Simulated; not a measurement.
# Bands by layer and vacuum level of the (211) face of bcc Ba (8-atom slab), part 3 of 3

How far below the vacuum do the levels of the (211) face of bcc Ba (8-atom slab) lie, and where along the normal do they sit? Spin–orbit coupling is left out of the bands unless a step names it.

DFT, PBEsol, plane-wave PAW, default files, scalar-relativistic.

So far. Step 3 (Bands by layer): The largest force component on a free atom is 0.006 eV/Å, so the atoms are at rest for these settings too. At the Fermi level the DOS is 11.91 states/eV a cell.

**4. Other settings**

This step: DFT, PBEsol, plane-wave PAW, default files, scalar-relativistic; changed: hamiltonian.dispersion = "d3bj", basis.ecutwfc = "44.1 Ry".

Some settings are changed to see whether the read-outs move.

File input.yaml:

```yaml
crystal:
  lattice:
    - [8.313120037, 0.0, 0.0]
    - [-10.5803345926, 3.7023458657, 0.0]
    - [0.0, 0.0, 30.3258407607]
  atoms:
    - { symbol: Ba, position: [0.085743949, 0.085743949, 0.7218139325] }
    - { symbol: Ba, position: [0.6638222182, 0.1638222182, 0.6624748101] }
    - { symbol: Ba, position: [0.4257498814, 0.4257498814, 0.5958176778] }
    - { symbol: Ba, position: [0.0833333332, 0.5833333332, 0.533742654] }
    - { symbol: Ba, position: [0.7500000002, 0.7500000002, 0.466257346] }
    - { symbol: Ba, position: [0.4075834519, 0.9075834519, 0.4041823222] }
    - { symbol: Ba, position: [0.1695111151, 0.1695111151, 0.3375251899] }
    - { symbol: Ba, position: [0.7475893843, 0.2475893843, 0.2781860675] }
kpoints:
  mp_grid: { grid: [14, 14, 1] }
scf:
  occupations: { method: fermi_dirac, width: 0.05 }
  n_extra_bands: 27
hamiltonian:
  xc: pbesol
  pseudopotentials: { kind: paw }
  dispersion: d3bj
output:
  forces: true
  write_potential: true
  volumetric_format: []
  dos:
    projected: true
    de: 0.05
    e_range: [-30, 12]
    method: { smearing: { sigma: 0.15, scheme: gaussian } }
basis:
  ecutwfc: "44.1 Ry"
```

Started as:

```sh
$ dft run input.yaml --threads 4 --pin off --max-ram 10240MiB --backend cpu --events-out ev --progress --plain --runs-dir out
```

Numbers of over 12 decimals in the logs are rounded to 6 here.

The log of the run:

```text
[...]
Crystal: 8 atoms, lattice volume = 933.370 Å³
Basis set: ecut = 600.011067 eV, 31217 PW (Γ), FFT grids on a1+a2, −2a1−a2, a3, exchange–correlation on 72×120×486 points (8 copies of the dense FFT grid, shifted against one another)
Bands: 67, of which v1, the nominal top of the filled ones, is band 40 counted from 1 (39 counted from 0)
Symmetry: 4 space group operations
[...]
k-points: 64 of 196
[...]
SCF iter   1: F=—  HF=-46900.916433 eV  |F-HF|=—  |Δ(HF+E_count)|=         —  Δρ=1.41e-3  dr2=5.85e-2  ethr=1.77e-3  ⟨swp⟩=13.2  Hψ=33006  notcnv=0  defer=151
[...]
SCF iter   8: F=-46900.914453 eV  HF=-46900.914453 eV  |F-HF|=3.60e-9  |Δ(HF+E_count)|=   1.49e-8  Δρ=7.60e-7  dr2=1.64e-8  ethr=1.25e-10  ⟨swp⟩=22.6  Hψ=36548  notcnv=0
SCF 1 converged in 8 iterations: F = -46900.914453 eV  dr2 = 1.64e-8
[...]
SCF converged after 8 iterations
Free energy (F): -46900.914453 eV
[...]
Internal energy: -46900.818735 eV  (E = F + TS)
E sigma→0 (E₀):  -46900.866594 eV
Entropy (-TS):   -0.095718 eV (-11.965 meV/atom)
Fermi energy:    2.062888 eV
[...]
--- Forces (eV/Å), atoms counted from 1 ---
  atom   1  Ba    -0.00126849     0.00207144    -0.04714987
  atom   2  Ba     0.00386980    -0.00631935    -0.04047119
  atom   3  Ba    -0.00025508     0.00041654    -0.02967047
  atom   4  Ba     0.02411148    -0.03937388     0.01287379
  atom   5  Ba    -0.02411148     0.03937388    -0.01287379
  atom   6  Ba     0.00025508    -0.00041654     0.02967047
  atom   7  Ba    -0.00386980     0.00631935     0.04047119
  atom   8  Ba     0.00126849    -0.00207144     0.04714987
  max |Σ_I F_I| component: 1.39e-17 eV/Å
--- Band table (eV; the first three rows and the last of 64) ---
  k-point 0: bands = [... 36 lower, 1.2922, 1.5480, 1.8062, 1.8891, 2.4349, 2.4350, 2.5465, 2.6457, ... 23 higher]
  k-point 1: bands = [... 36 lower, 1.3422, 1.6035, 1.8334, 1.9294, 2.3252, 2.4593, 2.5544, 2.6110, ... 23 higher]
  k-point 2: bands = [... 36 lower, 1.4745, 1.7400, 1.8802, 1.9960, 2.2938, 2.3440, 2.5387, 2.5828, ... 23 higher]
  k-point 63: bands = [... 36 lower, 1.0142, 1.0142, 1.1574, 1.1574, 2.2398, 2.2398, 2.7064, 2.7064, ... 23 higher]
```

Wall time 80 s (4 threads of Intel Xeon 6975P-C (Granite Rapids), shared host); peak memory 6 GiB; 5.2 min of CPU time.

This step gave:

```
free energy                                    : -46900.9145 eV
energy at zero smearing                        : -46900.8666 eV
share of occupied states in no projected shell : 0.0612 of the occupied states in the window
```

Maxima picked by a test of local sharpness, so broad peaks and shoulders can be missing; peaks within 0.45 eV of a curve's cut are left out. Valence peaks, by row:

| photon energy (eV) | binding energy (eV) | height (% of the maximum within 13 eV) | main shell | its share (%) |
| --- | --- | --- | --- | --- |
| 21.2 | 0.2 | 100 | Ba 5d* | 99.24 |
| 100 | 29 | 192.5 | Ba 5s | 99.52 |
| 100 | 14.1 | 553 | Ba 5p | 99.76 |
| 100 | 0.3 | 52.78 | Ba 6s | 51.66 |
| 1487 | 28.85 | 120.8 | Ba 5s | 99.41 |
| 1487 | 14 | 524.9 | Ba 5p | 99.86 |
| 1487 | 0.25 | 54.01 | Ba 5d* | 77.36 |
| 5950 | 28.85 | 168.8 | Ba 5s | 99.55 |
| 5950 | 13.95 | 522.9 | Ba 5p | 99.81 |
| 5950 | 0.3 | 30.68 | Ba 6s | 54.64 |

Spectra as before, but with a recipe of its own (widths, and in some runs the light), which changes peak heights and what is resolved: Gaussian 0.2 eV, Lorentzian 0.1 eV plus 0.05 times the binding energy, unpolarised light, analyser at 60°, emission 45° from the normal, Fermi edge at 77 K; some photon energies differ too.

The two runs compared:

```csv
quantity,this run,base run,difference
"work function, upper face (eV)",2.3942,2.3944,-2.0e-4
"work function, lower face (eV)",2.3942,2.3944,-2.0e-4
DOS at the Fermi level (states/eV/cell),11.909,11.909,-3.0e-4
```

The work function move by 0.00 eV at most against the base run, so this change doesn't matter for them.

**5. Results**

```
work function          : 2.39 eV
states held at the top : 0.18 eV at (½,½) (47 % on each face); 0.28 eV at (½,0) (46 % on each face); 2.31 eV at (½,0) (43 % on each face)
```

In words: The Fermi level of the (211) face of bcc Ba (8-atom slab) lies 2.39 eV below the vacuum. 3 levels of weight over 0.3 between −3.0 and 2.5 eV at the labelled points keep to the outer layers (over 36 % in the top region, under 6 % in the middle), as surface states do (in so thin a slab a quantum-well level with a node in the middle can look the same); of these the nearest to the zero is at 0.18 eV ((½,½)), an empty state that only inverse or two-photon photoemission would see. At 21.2 eV the valence spectrum has its highest listed peak within 10.8 eV at 0.3 eV (Ba 5d*). At 1486.7 eV the valence spectrum has its highest listed peak within 13 eV at 0.3 eV (Ba 5d*), and the deeper Ba 5p line at 14.0 eV is higher still (without the spin–orbit splitting that a measurement shows). The shell named is the one with most of the intensity, cross sections included, not always the one with most states there. In the main run, from 1486.7 eV towards hard X-rays the Ba 5s share grows by 13 points, as its cross section falls more slowly with photon energy than those of the shells it gains on. Small or evenly spaced maxima in the DOS and spectra can be ripples of the k-mesh or the slab's few quantum-well levels. Spin–orbit coupling is left out, which matters for the heavy atoms here. The slab's own atoms span 13.5 Å, so bulk bands appear as a few quantum-well levels, and states of the two faces can mix.

[Logs are printed without paths, hosts, clocks, repeated set-up lines and the standing remarks that a program may print on its own settings, such as how far it seeks lower states.]

[Hosts, paths, dates, database ids (printed as entryN), source tags and the programs' standing remarks are cut or masked in the printed files.]

[Maps of the electrostatic potential energy from the program leave out the sawtooth potential of an applied field or a dipole correction, so their vacuum need not be flat; work functions include it.]
